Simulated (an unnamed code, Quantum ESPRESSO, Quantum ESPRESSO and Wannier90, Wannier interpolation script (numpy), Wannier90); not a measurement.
**Fe: anomalous Hall and Nernst conductivities from Wannier functions**

Aim: the intrinsic anomalous Hall and Nernst conductivities of Fe, and how far they are converged.

Program: Quantum ESPRESSO and Wannier90. Level of theory: PBEsol, plane waves, spinors with spin–orbit coupling; Wannier interpolation. Results are calculated unless marked as measured.

**What experiment says.** Anomalous Hall conductivity: 1032 S/cm (counted along the magnetisation); bulk iron, as quoted in X. Wang, D. Vanderbilt, J. R. Yates and I. Souza, arXiv:0708.0858 (2007), Table II.

Most raw output is cut from this account.

The database entry behind the starting cell differs from later determinations by our own check (an axis about 0.7 % long against later determinations), so it need not match the best structure at ambient conditions.

### 1. The structure

The structure is cubic, space group Im-3m (No. 229). The conventional cell has a = 2.886 Å, b = 2.886 Å, c = 2.886 Å, α = 90.00°, β = 90.00°, γ = 90.00°. Nearest to Fe lie 8 Fe at 2.50 Å.

The cell is taken from the Crystallography Open Database. 

### 2. Self-consistent run

Without spin–orbit coupling the anomalous Hall conductivity of a collinear magnet vanishes, so the run uses two-component states. It also sets the energy scale for the windows of the Wannier step. With the coupling on, the direction of the moments lowers the symmetry and decides which components may be finite.

Starting order: parallel moments, majority spin along (0.00, 0.00, 1.00).

Input file scf.in:

```
&control
  calculation = 'scf', prefix = 'w', outdir = './tmp', pseudo_dir = './pseudo'
/
&system
  ibrav = 0, nat = 1, ntyp = 1
  ecutwfc = 77
  occupations = 'smearing', smearing = 'fd', degauss = 0.003675
  nbnd = 29
  noncolin = .true., lspinorb = .true.
  starting_magnetization(1) = 0.262, angle1(1) = 0.0000, angle2(1) = 0.0000
/
&electrons
  conv_thr = 1e-09, mixing_beta = 0.4, mixing_mode = 'plain', electron_maxstep = 100
/
CELL_PARAMETERS angstrom
 -1.44300000 1.44300000 1.44300000
 1.44300000 -1.44300000 1.44300000
 1.44300000 1.44300000 -1.44300000
ATOMIC_SPECIES
 Fe 1.0 Fe.upf
ATOMIC_POSITIONS crystal
 Fe 0.00000000 0.00000000 0.00000000
K_POINTS automatic
 10 10 10 0 0 0
```

On the command line:

```bash
$ OMP_NUM_THREADS=1 mpirun -n 2 pw.x -nk 2 -in scf.in > scf.out
```

The job ended after 53 s (2 MPI ranks of Arm Neoverse V2, shared host).

Read from the output:

| Item | Value |
| --- | --- |
| Fermi energy | 17.11 eV |
| magnetization | 0, 0, 2.26 μB |
| absolute magnetization | 2.41 μB |

Spin moment in the sphere by atom:

| atom | x (μB) | y (μB) | z (μB) | size |
| --- | --- | --- | --- | --- |
| Fe1 | 0.00 | 0.00 | 2.33 | 2.33 |

The run ends ferromagnetic, in the typed pattern.

### 3. States along a path

A path that lies mostly off the mesh serves as the test of the interpolation.

Input file bands.in:

```
&control
  calculation = 'bands', prefix = 'w', outdir = './tmp', pseudo_dir = './pseudo', verbosity = 'low'
/
&system
  ibrav = 0, nat = 1, ntyp = 1
  ecutwfc = 77
  occupations = 'smearing', smearing = 'fd', degauss = 0.003675
  nbnd = 29
  noncolin = .true., lspinorb = .true.
  starting_magnetization(1) = 0.262, angle1(1) = 0.0000, angle2(1) = 0.0000
/
&electrons
  conv_thr = 1e-09, mixing_beta = 0.4, mixing_mode = 'plain', electron_maxstep = 100, diago_full_acc = .true.
/
CELL_PARAMETERS angstrom
 -1.44300000 1.44300000 1.44300000
 1.44300000 -1.44300000 1.44300000
 1.44300000 1.44300000 -1.44300000
ATOMIC_SPECIES
 Fe 1.0 Fe.upf
ATOMIC_POSITIONS crystal
 Fe 0.00000000 0.00000000 0.00000000
K_POINTS crystal_b
6
 0.00000000 0.00000000 0.00000000 10
 0.50000000 -0.50000000 0.50000000 10
 -0.00000000 0.00000000 0.50000000 10
 0.00000000 0.00000000 0.00000000 10
 0.25000000 0.25000000 0.25000000 10
 0.50000000 -0.50000000 0.50000000 10
```

On the command line:

```bash
$ OMP_NUM_THREADS=1 mpirun -n 2 pw.x -nk 2 -in bands.in > bands.out
```

Elapsed: 14 s, on 2 MPI ranks.

### 4. Non-self-consistent run

This interface needs every point of a uniform mesh, without symmetry, and many empty states for the outer window.

Input file nscf.in:

```
&control
  calculation = 'nscf', prefix = 'w', outdir = './tmp', pseudo_dir = './pseudo', verbosity = 'low'
/
&system
  ibrav = 0, nat = 1, ntyp = 1
  ecutwfc = 77
  occupations = 'smearing', smearing = 'fd', degauss = 0.003675
  nbnd = 46
  noncolin = .true., lspinorb = .true.
  starting_magnetization(1) = 0.262, angle1(1) = 0.0000, angle2(1) = 0.0000
  nosym = .true., noinv = .true.
/
&electrons
  conv_thr = 1e-09, mixing_beta = 0.4, mixing_mode = 'plain', electron_maxstep = 100, diago_full_acc = .true.
/
CELL_PARAMETERS angstrom
 -1.44300000 1.44300000 1.44300000
 1.44300000 -1.44300000 1.44300000
 1.44300000 1.44300000 -1.44300000
ATOMIC_SPECIES
 Fe 1.0 Fe.upf
ATOMIC_POSITIONS crystal
 Fe 0.00000000 0.00000000 0.00000000
K_POINTS crystal
343
 0.0000000000 0.0000000000 0.0000000000 0.00291545
 0.0000000000 0.0000000000 0.1428571429 0.00291545
 0.0000000000 0.0000000000 0.2857142857 0.00291545
 ... (the rest of the uniform mesh)
```

On the command line:

```bash
$ OMP_NUM_THREADS=1 mpirun -n 2 pw.x -nk 2 -in nscf.in > nscf.out
```

Elapsed: 2.5 min, on 2 MPI ranks.

### 5. Overlaps, projections and spin matrices

Overlaps between neighbouring points give spreads and the position operator; the spin matrices serve the spin current.

Input file pw2wan.in:

```
&inputpp
  outdir = './tmp', prefix = 'w', seedname = 'w'
  write_mmn = .true., write_amn = .true., write_spn = .true., spn_formatted = .true.
/
```

On the command line:

```bash
$ OMP_NUM_THREADS=1 mpirun -n 2 pw2wannier90.x -in pw2wan.in > pw2wannier90.out
```

The job ended after 47 s (2 MPI ranks; 94 s of CPU time).

### 6. Wannier90

The subspace is chosen for smoothness across the zone with the frozen states kept; with no localisation steps the functions are the projections of the trial orbitals on that subspace.

Input file w.win:

```
num_wann = 18
num_bands = 38
exclude_bands = 1-8
dis_win_max = 67.1
dis_froz_max = 20.11
dis_num_iter = 100
dis_conv_tol = 1e-7
dis_mix_ratio = 0.8
num_iter = 0
conv_tol = 1e-6
conv_window = 4
num_print_cycles = 50
guiding_centres = true
spinors = true
spn_formatted = true
write_u_matrices = true
begin projections
f=0.000000,0.000000,0.000000:s;p;d
end projections
begin unit_cell_cart
ang
 -1.44300000 1.44300000 1.44300000
 1.44300000 -1.44300000 1.44300000
 1.44300000 1.44300000 -1.44300000
end unit_cell_cart
begin atoms_frac
Fe 0.00000000 0.00000000 0.00000000
end atoms_frac
mp_grid = 7 7 7
begin kpoints
 0.0000000000 0.0000000000 0.0000000000
 0.0000000000 0.0000000000 0.1428571429
 0.0000000000 0.0000000000 0.2857142857
 ... (the rest of the uniform mesh)
end kpoints
```

On the command line:

```bash
$ OMP_NUM_THREADS=1 mpirun -n 2 wannier90.x w > wannier90.out
```

Hardware: 2 MPI ranks.

Read from the output:

| Quantity | Value |
| --- | --- |
| gauge-invariant spread | 10.07 Å² |
| diagonal spread | 6.24e-5 Å² |
| off-diagonal spread | 8.276 Å² |
| total spread | 18.35 Å² |

### 7. Check of the interpolation

Before any sum the model is held against the path.

Input file w.win:

```
(the same file with)
geninterp = true
```

On the command line:

```bash
$ OMP_NUM_THREADS=1 postw90.x w > geninterp.out
```

Wannier model against the run's bands. Electronic bands along the path, in eV, zero at the Fermi level; # counts the bands kept:

| point | #5 | #6 | #7 | #8 | #9 | #10 | #11 | #12 |
| --- | --- | --- | --- | --- | --- | --- | --- | --- |
| Γ | -2.20 | -1.09 | -1.08 | -0.11 | -0.09 | -0.06 | 1.80 | 1.80 |
| halfway | -1.82 | -1.13 | -0.49 | 0.11 | 0.26 | 0.27 | 1.16 | 2.68 |
| H | 0.00 | 0.04 | 0.07 | 2.46 | 2.50 | 2.53 | 10.29 | 10.38 |
| halfway | -1.69 | -1.30 | 0.15 | 0.21 | 0.91 | 2.62 | 5.58 | 6.74 |
| N | -1.03 | -0.90 | 0.27 | 0.48 | 0.54 | 1.68 | 2.05 | 2.78 |
| halfway | -1.25 | -1.09 | -1.01 | -0.71 | -0.41 | 1.20 | 1.49 | 1.89 |
| Γ | -2.20 | -1.09 | -1.08 | -0.11 | -0.09 | -0.06 | 1.80 | 1.80 |
| halfway | -1.11 | -1.06 | -0.98 | -0.96 | -0.03 | 1.76 | 1.79 | 2.16 |
| P | -1.55 | -1.55 | -0.88 | -0.87 | 2.08 | 2.08 | 9.10 | 9.56 |
| halfway | -1.57 | -1.12 | -0.61 | -0.59 | 1.82 | 1.84 | 8.40 | 8.46 |
| H | 0.00 | 0.04 | 0.07 | 2.46 | 2.50 | 2.53 | 10.29 | 10.38 |

The same for DFT:

| point | #5 | #6 | #7 | #8 | #9 | #10 | #11 | #12 |
| --- | --- | --- | --- | --- | --- | --- | --- | --- |
| Γ | -2.20 | -1.09 | -1.08 | -0.11 | -0.09 | -0.06 | 1.80 | 1.80 |
| H | -0.01 | 0.03 | 0.06 | 2.45 | 2.48 | 2.52 | 9.31 | 9.37 |
| N | -1.03 | -0.90 | 0.27 | 0.48 | 0.56 | 1.68 | 2.05 | 2.77 |
| Γ | -2.20 | -1.09 | -1.08 | -0.11 | -0.09 | -0.06 | 1.80 | 1.80 |
| P | -1.53 | -1.53 | -0.87 | -0.87 | 2.09 | 2.09 | 8.20 | 8.23 |
| H | -0.01 | 0.03 | 0.06 | 2.45 | 2.48 | 2.52 | 9.31 | 9.37 |

Read from the output:

```yaml
miss_along_the_path_near_the_fermi_energy_r_m_s: 0.0065 eV
miss_along_the_path_near_the_fermi_energy_largest: 0.052 eV
```

### 8. Hall conductivity by postw90

postw90 sums the same curvature point by point at zero temperature, here on a coarse mesh as a check of size and sign.

Input file w.win:

```
(the same file with)
berry = true
berry_task = ahc
berry_kmesh = 21 21 21
berry_curv_adpt_kmesh = 3
berry_curv_adpt_kmesh_thresh = 50
fermi_energy_min = 16.1100
fermi_energy_max = 18.1100
fermi_energy_step = 0.1
```

On the command line:

```bash
$ OMP_NUM_THREADS=1 mpirun -n 2 postw90.x w > ahc.out
```

T = 0 K, mesh [21, 21, 21]. The anomalous Hall conductivity by shift of the Fermi energy, zero at the Fermi energy typed for the model:

| shift of the Fermi energy (eV) | yz = zx (S/cm) | xy (S/cm) |
| --- | --- | --- |
| -1.000 | 2.2 | -704 |
| -0.900 | -20.1 | -454 |
| -0.800 | 0.5 | 647 |
| -0.700 | 2.5 | -24 |
| -0.600 | 0.6 | 0.1 |
| -0.500 | 10 | -12.2 |
| -0.400 | 0.7 | -166 |
| -0.300 | 0 | -312 |
| -0.200 | 1.9 | -352 |
| -0.100 | 0.2 | -884 |
| 0.000 | -1.4 | -583 |
| 0.100 | 0.1 | -411 |
| 0.200 | 0 | -386 |
| 0.300 | -1.4 | -397 |
| 0.400 | -0.3 | -344 |
| 0.500 | 0 | -368 |
| 0.600 | 0 | -322 |
| 0.700 | 0 | -427 |
| 0.800 | 0 | -342 |
| 0.900 | 0 | -335 |
| 1.000 | 0 | -249 |

The scan is centred on the Fermi energy typed for the model. At zero temperature and on this coarse mesh it is a rough check: at zero shift it gives (-1, -1, -583) S/cm, and the dense sum at 300 K, made further on, gives (0, 0, -750).

### 9. Berry-phase sums

Now the model is summed over the zone. Several meshes show the convergence; the finer ones use the symmetry of the state to skip equivalent points.

A script takes Wannier90's subspace and gauge as they are, with no iterations of its own, and reads the exact spin matrices. Pairs of states closer than 0.02 eV are damped in the spin and orbital sums (the key broadening serves the optics alone). Meshes are rounded to multiples of the Wannier mesh, and the results are averaged over the point group, which imposes its zeros and equalities. The key l_leaves_out drops the listed p shells from the orbital operator. Vectors are given as (σ_yz, σ_zx, σ_xy). The axis is that of the majority spin, which the programs print as a positive magnetization (up less down electrons); the magnetic moment of electrons points against their spin, so papers that count along it give the other sign.

Input file berry.in:

```
seed = w
model = wannier90
reduce_mesh = true
fermi_energy = 17.10999
temperature = 300
threads = 2
electrons = 8
moments = 0.000 0.000 2.328
meshes = 35 35 35  70 70 70  105 105 105
outer_window = 8.75 67.1
frozen_window = 8.75 20.11
l_leaves_out = 2  # p shells of the metals
broadening = 0.1
plane = -0.5 -0.0 -0.5  1 0 0  0 0 1
plane_points = 61
node_window = 0.2
node_mesh = 14
```

On the command line:

```bash
$ python berry.py berry.in
```

Run time: 52 s. Hardware: 2 threads; peak memory 0.5 GiB; 95 s of CPU time.

The model follows the run's bands within 1.5 eV of the Fermi energy to 6.5 meV r.m.s. and 52 meV at worst, inside the 50 and 400 meV that were set as limits.

On the meshes from coarse to fine the Hall conductivity along the spin axis at 300 K reads -772, -775 and -750 S/cm. The last step changes it by about 3 %.

On the meshes from coarse to fine the spin Hall component z:xy at 300 K reads 84, 63 and 89 (hbar/e) S/cm. The last step changes it by about 29 %, so the sum is not converged.

T = 300 K, mesh [105, 105, 105]. The anomalous Hall conductivity, xy by shift of the Fermi energy, zero at the neutral filling:

shift of the Fermi energy (eV), anomalous Hall conductivity, xy (S/cm) and a bar from the least value:
```
    -1.50        237 #########################
    -1.35        548 ##############################
    -1.20       -471 ##############
    -1.05      -1098 #####
    -0.95      -1404 
    -0.80        335 ###########################
    -0.65        316 ##########################
    -0.50         28 ######################
    -0.35       -390 ################
    -0.20       -554 #############
    -0.05       -803 #########
     0.00       -750 ##########
     0.05       -695 ###########
     0.20       -603 ############
     0.35       -427 ###############
     0.50       -410 ###############
     0.65       -386 ################
     0.80       -369 ################
     0.95       -362 ################
     1.05       -351 ################
     1.20       -399 ###############
     1.35       -413 ###############
     1.50       -452 ###############
```

Bands and moments of 0 K. Anomalous Nernst conductivity, xy against T:

| T (K) | anomalous Nernst conductivity, xy (A/(m K)) |
| --- | --- |
| 50 | -0.321 |
| 100 | -0.499 |
| 150 | -0.694 |
| 200 | -0.804 |
| 300 | -0.829 |
| 400 | -0.727 |
| 500 | -0.593 |

T = 300 K, mesh [105, 105, 105]. Table of spin Hall conductivity, z:xy by shift of the Fermi energy, zero at the neutral filling:

shift of the Fermi energy (eV), spin Hall conductivity, z:xy ((hbar/e) S/cm) and a bar from the least value:
```
    -1.50       -193 ##
    -1.40       -182 ##
    -1.30       -249 
    -1.20       -260 
    -1.10        -55 ######
    -1.00        231 ##############
    -0.90        793 ##############################
    -0.80        226 ##############
    -0.65        -60 ######
    -0.55        -24 #######
    -0.45         40 #########
    -0.35         97 ##########
    -0.25        125 ###########
    -0.15         82 ##########
    -0.05         74 ##########
     0.00         89 ##########
     0.05         67 #########
     0.15         27 ########
     0.25         -4 #######
     0.35        -76 #####
     0.45        -88 #####
     0.55        -94 #####
     0.65        -95 #####
     0.80        -83 #####
     0.90        -72 #####
     1.00        -55 ######
     1.10        -40 ######
     1.20        -27 #######
     1.30        -12 #######
     1.40         11 ########
     1.50         37 ########
```

The orbital current is built from atom-centred L of d and f shells and p of p-block atoms; its size, and at times its sign, hang on that choice and on the model.

T = 300 K, mesh [105, 105, 105]. Table of orbital Hall conductivity, z:xy by shift of the Fermi energy, zero at the neutral filling:

shift of the Fermi energy (eV), orbital Hall conductivity, z:xy ((hbar/e) S/cm) and a bar from the least value:
```
    -1.50       3911 ##############################
    -1.40       3604 ##########################
    -1.30       3519 #########################
    -1.20       3323 ######################
    -1.10       3418 ########################
    -1.00       3273 ######################
    -0.90       2540 ############
    -0.80       2257 #########
    -0.65       2164 #######
    -0.55       2124 #######
    -0.45       2095 ######
    -0.35       2117 #######
    -0.25       2133 #######
    -0.15       2104 #######
    -0.05       2070 ######
     0.00       2027 ######
     0.05       1987 #####
     0.15       1879 ####
     0.25       1714 #
     0.35       1679 #
     0.45       1702 #
     0.55       1716 #
     0.65       1714 #
     0.80       1694 #
     0.90       1674 #
     1.00       1658 #
     1.10       1639 
     1.20       1618 
     1.30       1605 
     1.40       1601 
     1.50       1616
```

(Part 1 of 2 ends here.)

[Logs and program files are shortened in this print: banners, set-up blocks, solver, clock and traceback lines can be left out without a mark of their own.]

[Logs are printed without paths, hosts, clocks, repeated set-up lines and the standing remarks that a program may print on its own settings, such as how far it seeks lower states.]

[Hosts, paths, dates, database ids (printed as entryN), source tags and the programs' standing remarks are cut or masked in the printed files.]

[Where a cell is said to come from a database of computed structures, the database is the Materials Project.]

[Lattice constants of own cells that a recipe calls measured were typed without a cited source.]

[This study's Quantum ESPRESSO runs used version 7.5.]
